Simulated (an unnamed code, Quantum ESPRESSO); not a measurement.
# RbPbCl3 (Pm-3m): modes at Γ and the response to a field, part 2 of 4

Aim: the zone-centre modes of RbPbCl3 (Pm-3m).

Quantum ESPRESSO 7.5; DFT LDA, scalar-relativistic, plane waves, PseudoDojo norm-conserving pseudopotentials.

So far. Step 2 (A first look): A gap of 2.0 eV opens on this mesh, so the crystal is taken as an insulator; the start stands at -2.6 GPa. Step 4 (Self-consistent run for the response): The cell stands at -0.18 GPa, close enough for phonons. The relaxed cell has a = 5.515 Å (conventional setting).

### Step 5. Linear response at Γ

At q = 0 one unit cell holds all displacements; symmetry groups them into irreducible representations that are solved one by one. The response to a field gives ε∞ and the Born charges, which polar modes need.

File ph.in:

```
phonons
 &inputph
    prefix='x',
    outdir='./tmp',
    fildyn='g.dyn',
    tr2_ph=1.0d-18,
    epsil=.true.,
 /
0.000000000 0.000000000 0.000000000
```

Started as:

```console
> OMP_NUM_THREADS=1 mpirun -n 4 ph.x -nk 4 -in ph.in > ph.out
```

What it wrote:

```text
[banners, grids, parts of the stress and lines that vanish by symmetry left out]
[banner, memory and clock lines left out]
Program PHONON v.7.5

     ./tmp/x.save/

     IMPORTANT: XC functional enforced from input :
     Exchange-correlation= PW
                           (   1   4   0   0   0   0   0)
     Any further DFT definition will be discarded
     Please, verify this is what you really want

     G-vector sticks info

     Reading collected, re-writing distributed wavefunctions in ./tmp/

     Number and degeneracy of irreps per q-point
       N         xq(1)         xq(2)         xq(3)   N irreps
       1   0.000000000   0.000000000   0.000000000       5
        3   3   3   3   3

     Calculation of q =    0.0000000   0.0000000   0.0000000

     phonons

     bravais-lattice index     =            1
     lattice parameter (alat)  =      10.4215  a.u.
     unit-cell volume          =    1131.8458 (a.u.)^3
     number of atoms/cell      =            5
     number of atomic types    =            3
     kinetic-energy cut-off    =      48.0000  Ry
     charge density cut-off    =     192.0000  Ry
     convergence threshold     =      1.0E-18
     beta                      =       0.7000
     number of iterations used =            4
     Exchange-correlation= PW
                           (   1   4   0   0   0   0   0)

     celldm(1)=   10.42147  celldm(2)=    0.00000  celldm(3)=    0.00000
     celldm(4)=    0.00000  celldm(5)=    0.00000  celldm(6)=    0.00000

     crystal axes: (cart. coord. in units of alat)
               a(1) = (  1.0000  0.0000  0.0000 )
               a(2) = (  0.0000  1.0000  0.0000 )
               a(3) = (  0.0000  0.0000  1.0000 )

     reciprocal axes: (cart. coord. in units 2 pi/alat)
               b(1) = (  1.0000  0.0000  0.0000 )
               b(2) = (  0.0000  1.0000  0.0000 )
               b(3) = (  0.0000  0.0000  1.0000 )

     Atoms inside the unit cell:

     Cartesian axes

     site n.  atom      mass           positions (alat units)
        1  Rb     85.4678   tau(    1) = (    0.50000    0.50000    0.50000  )
        2  Pb    207.2000   tau(    2) = (    0.00000    0.00000    0.00000  )
        3  Cl     35.4500   tau(    3) = (    0.50000    0.00000    0.00000  )
        4  Cl     35.4500   tau(    4) = (    0.00000    0.50000    0.00000  )
        5  Cl     35.4500   tau(    5) = (    0.00000    0.00000    0.50000  )

     Computing dynamical matrix for
                    q = (   0.0000000   0.0000000   0.0000000 )

     49 Sym.Ops. (with q -> -q+G )

     G cutoff =  528.2015  (  50733 G-vectors)     FFT grid: ( 45, 45, 45)
     number of k points=    10
                       cart. coord. in units 2pi/alat
        k(    1) = (   0.0000000   0.0000000   0.0000000), wk =   0.0312500
        k(    2) = (   0.0000000   0.0000000   0.2500000), wk =   0.1875000
        k(    3) = (   0.0000000   0.0000000  -0.5000000), wk =   0.0937500
        [... further k-points left out ...]

     PseudoPot. # 1 for Rb read from file:
     ./pseudo/Rb.upf
     Pseudo is Norm-conserving + core correction, Zval =  9.0
     Using radial grid of 2226 points,  6 beta functions with:
                l(1) =   0
                l(2) =   0
                l(3) =   1
                l(4) =   1
                l(5) =   2
                l(6) =   2

     PseudoPot. # 2 for Pb read from file:
     ./pseudo/Pb.upf
     Pseudo is Norm-conserving + core correction, Zval = 14.0
     Using radial grid of 1638 points,  6 beta functions with:
                l(1) =   0
                l(2) =   0
                l(3) =   1
                l(4) =   1
                l(5) =   2
                l(6) =   2

     PseudoPot. # 3 for Cl read from file:
     ./pseudo/Cl.upf
     Pseudo is Norm-conserving + core correction, Zval =  7.0
     Using radial grid of 1016 points,  6 beta functions with:
                l(1) =   0
                l(2) =   0
                l(3) =   1
                l(4) =   1
                l(5) =   2
                l(6) =   2

     Mode symmetry, O_h (m-3m)  point group:

     Electric field:
     Dielectric constant
     Born effective charges as d Force / d E

     Atomic displacements:
     There are    5 irreducible representations

     Representation     1      3 modes -  To be done

     Representation     2      3 modes -  To be done

     Representation     3      3 modes -  To be done

     Representation     4      3 modes -  To be done

     Representation     5      3 modes -  To be done

     Alpha used in Ewald sum =   1.8000

     Electric Fields Calculation

      thresh= 1.000E-02 alpha_mix =  0.700 |ddv_scf|^2 =  3.213E-07

      thresh= 5.668E-05 alpha_mix =  0.700 |ddv_scf|^2 =  3.451E-07

      thresh= 5.874E-05 alpha_mix =  0.700 |ddv_scf|^2 =  2.949E-09

      thresh= 5.430E-06 alpha_mix =  0.700 |ddv_scf|^2 =  4.592E-11

      thresh= 6.777E-07 alpha_mix =  0.700 |ddv_scf|^2 =  3.264E-12

      thresh= 1.807E-07 alpha_mix =  0.700 |ddv_scf|^2 =  2.201E-13

      thresh= 4.692E-08 alpha_mix =  0.700 |ddv_scf|^2 =  1.175E-14

      thresh= 1.084E-08 alpha_mix =  0.700 |ddv_scf|^2 =  3.074E-16

      thresh= 1.753E-09 alpha_mix =  0.700 |ddv_scf|^2 =  2.769E-17

      thresh= 5.262E-10 alpha_mix =  0.700 |ddv_scf|^2 =  1.300E-18

      thresh= 1.140E-10 alpha_mix =  0.700 |ddv_scf|^2 =  2.996E-20

     End of electric fields calculation

          Dielectric constant in cartesian axis

          (       5.428803745       0.000000000       0.000000000 )
          (       0.000000000       5.428803745       0.000000000 )
          (       0.000000000       0.000000000       5.428803745 )

          Effective charges (d Force / dE) in cartesian axis without acoustic sum rule applied (asr)

           atom    1  Rb    Mean Z*:        1.28107
      Ex  (        1.28107        0.00000        0.00000 )
      Ey  (        0.00000        1.28107        0.00000 )
      Ez  (        0.00000        0.00000        1.28107 )
           atom    2  Pb    Mean Z*:        3.94020
      Ex  (        3.94020        0.00000        0.00000 )
      Ey  (        0.00000        3.94020        0.00000 )
      Ez  (        0.00000        0.00000        3.94020 )
           atom    3  Cl    Mean Z*:       -1.96252
      Ex  (       -4.90502        0.00000        0.00000 )
      Ey  (        0.00000       -0.49127        0.00000 )
      Ez  (        0.00000        0.00000       -0.49127 )
           atom    4  Cl    Mean Z*:       -1.96252
      Ex  (       -0.49127        0.00000        0.00000 )
      Ey  (        0.00000       -4.90502        0.00000 )
      Ez  (        0.00000        0.00000       -0.49127 )
           atom    5  Cl    Mean Z*:       -1.96252
      Ex  (       -0.49127        0.00000        0.00000 )
      Ey  (        0.00000       -0.49127        0.00000 )
      Ez  (        0.00000        0.00000       -4.90502 )

          Effective charges Sum: Mean:       -0.66630
             -0.66630        0.00000        0.00000
              0.00000       -0.66630        0.00000
              0.00000        0.00000       -0.66630

          Effective charges (d Force / dE) in cartesian axis with asr applied:
           atom    1  Rb    Mean Z*:        1.41433
      E*x (        1.41433        0.00000        0.00000 )
      E*y (        0.00000        1.41433        0.00000 )
      E*z (        0.00000        0.00000        1.41433 )
           atom    2  Pb    Mean Z*:        4.07346
      E*x (        4.07346        0.00000        0.00000 )
      E*y (        0.00000        4.07346        0.00000 )
      E*z (        0.00000        0.00000        4.07346 )
           atom    3  Cl    Mean Z*:       -1.82926
      E*x (       -4.77176        0.00000        0.00000 )
      E*y (        0.00000       -0.35801        0.00000 )
      E*z (        0.00000        0.00000       -0.35801 )
           atom    4  Cl    Mean Z*:       -1.82926
      E*x (       -0.35801        0.00000        0.00000 )
      E*y (        0.00000       -4.77176        0.00000 )
      E*z (        0.00000        0.00000       -0.35801 )
           atom    5  Cl    Mean Z*:       -1.82926
      E*x (       -0.35801        0.00000        0.00000 )
      E*y (        0.00000       -0.35801        0.00000 )
      E*z (        0.00000        0.00000       -4.77176 )

     Representation #   1 modes #   1   2   3

     Self-consistent Calculation

      thresh= 1.000E-02 alpha_mix =  0.700 |ddv_scf|^2 =  2.731E-07

      thresh= 5.226E-05 alpha_mix =  0.700 |ddv_scf|^2 =  1.892E-07

      thresh= 4.350E-05 alpha_mix =  0.700 |ddv_scf|^2 =  3.941E-09

[...]
End of self-consistent calculation

     Convergence has been achieved

     Representation #   2 modes #   4   5   6

     Self-consistent Calculation

[...]
End of self-consistent calculation

     Convergence has been achieved

     Representation #   3 modes #   7   8   9

     Self-consistent Calculation

[...]
End of self-consistent calculation

     Convergence has been achieved

     Representation #   4 modes #  10  11  12

     Self-consistent Calculation

[...]
End of self-consistent calculation

     Convergence has been achieved

     Representation #   5 modes #  13  14  15

     Self-consistent Calculation

      thresh= 1.000E-02 alpha_mix =  0.700 |ddv_scf|^2 =  9.840E-08

      thresh= 3.137E-05 alpha_mix =  0.700 |ddv_scf|^2 =  1.570E-08

      thresh= 1.253E-05 alpha_mix =  0.700 |ddv_scf|^2 =  1.194E-10

      thresh= 1.093E-06 alpha_mix =  0.700 |ddv_scf|^2 =  8.221E-13

      thresh= 9.067E-08 alpha_mix =  0.700 |ddv_scf|^2 =  1.199E-15

      thresh= 3.463E-09 alpha_mix =  0.700 |ddv_scf|^2 =  1.614E-17

      thresh= 4.017E-10 alpha_mix =  0.700 |ddv_scf|^2 =  7.164E-20

     End of self-consistent calculation

     Convergence has been achieved

     Number of q in the star =    1
     List of q in the star:
          1   0.000000000   0.000000000   0.000000000

          Dielectric constant in cartesian axis

          (       5.428803745       0.000000000       0.000000000 )
          (       0.000000000       5.428803745       0.000000000 )
          (       0.000000000       0.000000000       5.428803745 )

          Effective charges (d Force / dE) in cartesian axis without acoustic sum rule applied (asr)

           atom    1  Rb    Mean Z*:        1.28107
      Ex  (        1.28107        0.00000        0.00000 )
      Ey  (        0.00000        1.28107        0.00000 )
      Ez  (        0.00000        0.00000        1.28107 )
           atom    2  Pb    Mean Z*:        3.94020
      Ex  (        3.94020        0.00000        0.00000 )
      Ey  (        0.00000        3.94020        0.00000 )
      Ez  (        0.00000        0.00000        3.94020 )
           atom    3  Cl    Mean Z*:       -1.96252
      Ex  (       -4.90502        0.00000        0.00000 )
      Ey  (        0.00000       -0.49127        0.00000 )
      Ez  (        0.00000        0.00000       -0.49127 )
           atom    4  Cl    Mean Z*:       -1.96252
      Ex  (       -0.49127        0.00000        0.00000 )
      Ey  (        0.00000       -4.90502        0.00000 )
      Ez  (        0.00000        0.00000       -0.49127 )
           atom    5  Cl    Mean Z*:       -1.96252
      Ex  (       -0.49127        0.00000        0.00000 )
      Ey  (        0.00000       -0.49127        0.00000 )
      Ez  (        0.00000        0.00000       -4.90502 )

          Effective charges Sum: Mean:       -0.66630
             -0.66630        0.00000        0.00000
              0.00000       -0.66630        0.00000
              0.00000        0.00000       -0.66630

          Effective charges (d Force / dE) in cartesian axis with asr applied:
           atom    1  Rb    Mean Z*:        1.41433
      E*x (        1.41433        0.00000        0.00000 )
      E*y (        0.00000        1.41433        0.00000 )
      E*z (        0.00000        0.00000        1.41433 )
           atom    2  Pb    Mean Z*:        4.07346
      E*x (        4.07346        0.00000        0.00000 )
      E*y (        0.00000        4.07346        0.00000 )
      E*z (        0.00000        0.00000        4.07346 )
           atom    3  Cl    Mean Z*:       -1.82926
      E*x (       -4.77176        0.00000        0.00000 )
      E*y (        0.00000       -0.35801        0.00000 )
      E*z (        0.00000        0.00000       -0.35801 )
           atom    4  Cl    Mean Z*:       -1.82926
      E*x (       -0.35801        0.00000        0.00000 )
      E*y (        0.00000       -4.77176        0.00000 )
      E*z (        0.00000        0.00000       -0.35801 )
           atom    5  Cl    Mean Z*:       -1.82926
      E*x (       -0.35801        0.00000        0.00000 )
      E*y (        0.00000       -0.35801        0.00000 )
      E*z (        0.00000        0.00000       -4.77176 )

     Diagonalizing the dynamical matrix

     q = (    0.000000000   0.000000000   0.000000000 )

 **************************************************************************
     freq (    1) =      -1.751839 [THz] =     -58.435071 [cm-1]
     freq (    2) =      -1.751839 [THz] =     -58.435071 [cm-1]
     freq (    3) =      -1.751839 [THz] =     -58.435071 [cm-1]
     freq (    4) =      -1.492220 [THz] =     -49.775086 [cm-1]
     freq (    5) =      -1.492220 [THz] =     -49.775086 [cm-1]
     freq (    6) =      -1.492220 [THz] =     -49.775086 [cm-1]
     freq (    7) =       0.024695 [THz] =       0.823749 [cm-1]
     freq (    8) =       0.024695 [THz] =       0.823749 [cm-1]
     freq (    9) =       0.024695 [THz] =       0.823749 [cm-1]
     freq (   10) =       1.093892 [THz] =      36.488325 [cm-1]
     freq (   11) =       1.093892 [THz] =      36.488325 [cm-1]
     freq (   12) =       1.093892 [THz] =      36.488325 [cm-1]
     freq (   13) =       4.979446 [THz] =     166.096456 [cm-1]
     freq (   14) =       4.979446 [THz] =     166.096456 [cm-1]
     freq (   15) =       4.979446 [THz] =     166.096456 [cm-1]
 **************************************************************************

     Mode symmetry, O_h (m-3m)  point group:

     freq (   1-   3) =        -58.4  [cm-1]   --> T_1u G_15  G_4- I
     freq (   4-   6) =        -49.8  [cm-1]   --> T_2u G_25  G_5-
     freq (   7-   9) =          0.8  [cm-1]   --> T_1u G_15  G_4- I
     freq (  10-  12) =         36.5  [cm-1]   --> T_1u G_15  G_4- I
     freq (  13-  15) =        166.1  [cm-1]   --> T_1u G_15  G_4- I
```

Numbers from this step:

```
miss of the charge sum rule                                       : 0.6663 e
largest acoustic frequency at the zone centre before the sum rule : 0.82 cm⁻¹
highest optical zone-centre mode (no LO-TO term)                  : 166.1 cm⁻¹
lowest optical zone-centre mode                                   : -58.44 cm⁻¹
mean high-frequency dielectric constant                           : 5.429
largest Born charge in size (third of the trace)                  : 3.940 e
```

Optical modes; normalised displacements of the dynamical-matrix file. Modes at Γ, with each element's share of the kinetic energy (negative means imaginary):

| mode | frequency (cm⁻¹) | symmetry | Rb % | Pb % | Cl % |
| --- | --- | --- | --- | --- | --- |
| 1 | -58.4 | T1u | 40 | 0 | 60 |
| 2 | -58.4 | T1u | 40 | 0 | 60 |
| 3 | -58.4 | T1u | 40 | 0 | 60 |
| 4 | -49.8 | T2u | 0 | 0 | 100 |
| 5 | -49.8 | T2u | 0 | 0 | 100 |
| 6 | -49.8 | T2u | 0 | 0 | 100 |
| 7 | 36.5 | T1u | 39 | 34 | 28 |
| 8 | 36.5 | T1u | 39 | 34 | 28 |
| 9 | 36.5 | T1u | 39 | 34 | 28 |
| 10 | 166.1 | T1u | 0 | 14 | 86 |
| 11 | 166.1 | T1u | 0 | 14 | 86 |
| 12 | 166.1 | T1u | 0 | 14 | 86 |

Displacements in mode 1 (-58.4 cm⁻¹), the largest set to 1:
```
Rb1  0.00  0.01 -0.75
Pb2  0.00  0.00 -0.03
Cl3  0.00 -0.01  1.00
Cl4  0.01  0.00  1.00
Cl5  0.01 -0.01 -0.04
```

Displacements in mode 11 (166.1 cm⁻¹), the largest set to 1:
```
Rb1  0.00  0.00 -0.01
Pb2  0.00  0.00 -0.17
Cl3  0.00  0.00  0.00
Cl4  0.00  0.00  0.00
Cl5  0.00  0.00  1.00
```

Born charge (rows field, columns displacement), before the sum rule (e), principal values of the symmetric part by kind of site:

| atom | atoms with these values | low | middle | high | mean |
| --- | --- | --- | --- | --- | --- |
| Rb1 | 1 | 1.28 | 1.28 | 1.28 | 1.28 |
| Pb2 | 1 | 3.94 | 3.94 | 3.94 | 3.94 |
| Cl3 | 3 | -4.91 | -0.49 | -0.49 | -1.96 |

In full for Cl3:

```
-4.91  0.00  0.00
 0.00 -0.49  0.00
 0.00  0.00 -0.49
```

High-frequency dielectric tensor:

```
5.43 0.00 0.00
0.00 5.43 0.00
0.00 0.00 5.43
```

The acoustic modes at Γ come out as far as 0.8 cm⁻¹ from zero, where they should vanish, a small numerical error; the Born charges miss their sum rule by 0.67 e, too much: mesh or cutoff is short for the field response. The lowest optical mode is imaginary, 58i cm⁻¹, an instability at this level and on this k mesh.

### Step 6. Zone-centre analysis

A rigid shift of the crystal must cost nothing, but grids and finite bases break this; the acoustic sum rule is imposed before the matrix is diagonalised again. With Born charges the intensities follow; a static dielectric tensor has no meaning with imaginary modes.

File dynmat.in:

```
 &input
    fildyn='g.dyn',
    asr='simple',
    lperm=.true.,
 /
```

Started as:

```console
> dynmat.x -in dynmat.in > dynmat.out
```

What it wrote:

```text
[banner, memory and clock lines left out]
Program DYNMAT v.7.5

     Reading Dynamical Matrix from file g.dyn
     ...Force constants read
     ...epsilon and Z* read
     A direction for q was not specified:TO-LO splitting will be absent

     Polarizability (A^3 units)
     multiply by 0.403834 for Clausius-Mossotti correction
        59.110854    0.000000    0.000000
         0.000000   59.110854    0.000000
         0.000000    0.000000   59.110854

     IR activities are in (D/A)^2/amu units

# mode   [cm-1]    [THz]      IR
    1    -58.44   -1.7520    0.5650
    2    -58.44   -1.7520    0.5650
    3    -58.44   -1.7520    0.5650
    4    -49.78   -1.4924    0.0000
    5    -49.78   -1.4924    0.0000
    6    -49.78   -1.4924    0.0000
    7      0.00    0.0000    0.0000
    8      0.00    0.0000    0.0000
    9      0.00    0.0000    0.0000
   10     36.48    1.0936    0.1155
   11     36.48    1.0936    0.1155
   12     36.48    1.0936    0.1155
   13    166.09    4.9791   16.6926
   14    166.09    4.9791   16.6926
   15    166.09    4.9791   16.6926

Electronic dielectric permittivity tensor (relative, adimensional)
         5.428804    0.000000    0.000000
         0.000000    5.428804    0.000000
         0.000000    0.000000    5.428804

 ... with zone-center polar mode contributions
        14.227638    0.000000    0.000000
         0.000000   14.227638   -0.000000
         0.000000   -0.000000   14.227638

[end of the log left out, with the tail of the file of modes that dynmat.x writes under the same name]
```

Zone-centre frequencies as printed; negative means imaginary. Modes:

| mode | frequency (cm⁻¹) |
| --- | --- |
| 1 | -58.44 |
| 2 | -58.44 |
| 3 | -58.44 |
| 4 | -49.78 |
| 5 | -49.78 |
| 6 | -49.78 |
| 7 | 0 |
| 8 | 0 |
| 9 | 0 |
| 10 | 36.48 |
| 11 | 36.48 |
| 12 | 36.48 |
| 13 | 166.1 |
| 14 | 166.1 |
| 15 | 166.1 |

Degenerate modes summed, no LO-TO term; imaginary modes left out. Infrared lines, with heights relative to the strongest:

| position (cm⁻¹) | lines merged | label | IR intensity, relative |
| --- | --- | --- | --- |
| 36 | 3 | T1u | 0.7 |
| 166 | 3 | T1u | 100 |

The rule moves no optical mode by more than 0.1 cm⁻¹.

(Part 2 of 4 ends here.)

[Host names and launcher messages were left out of these logs when they were recorded.]

[Logs are printed without paths, hosts, clocks, repeated set-up lines and the standing remarks that a program may print on its own settings, such as how far it seeks lower states.]

[Hosts, paths, dates, database ids (printed as entryN), source tags and the programs' standing remarks are cut or masked in the printed files.]
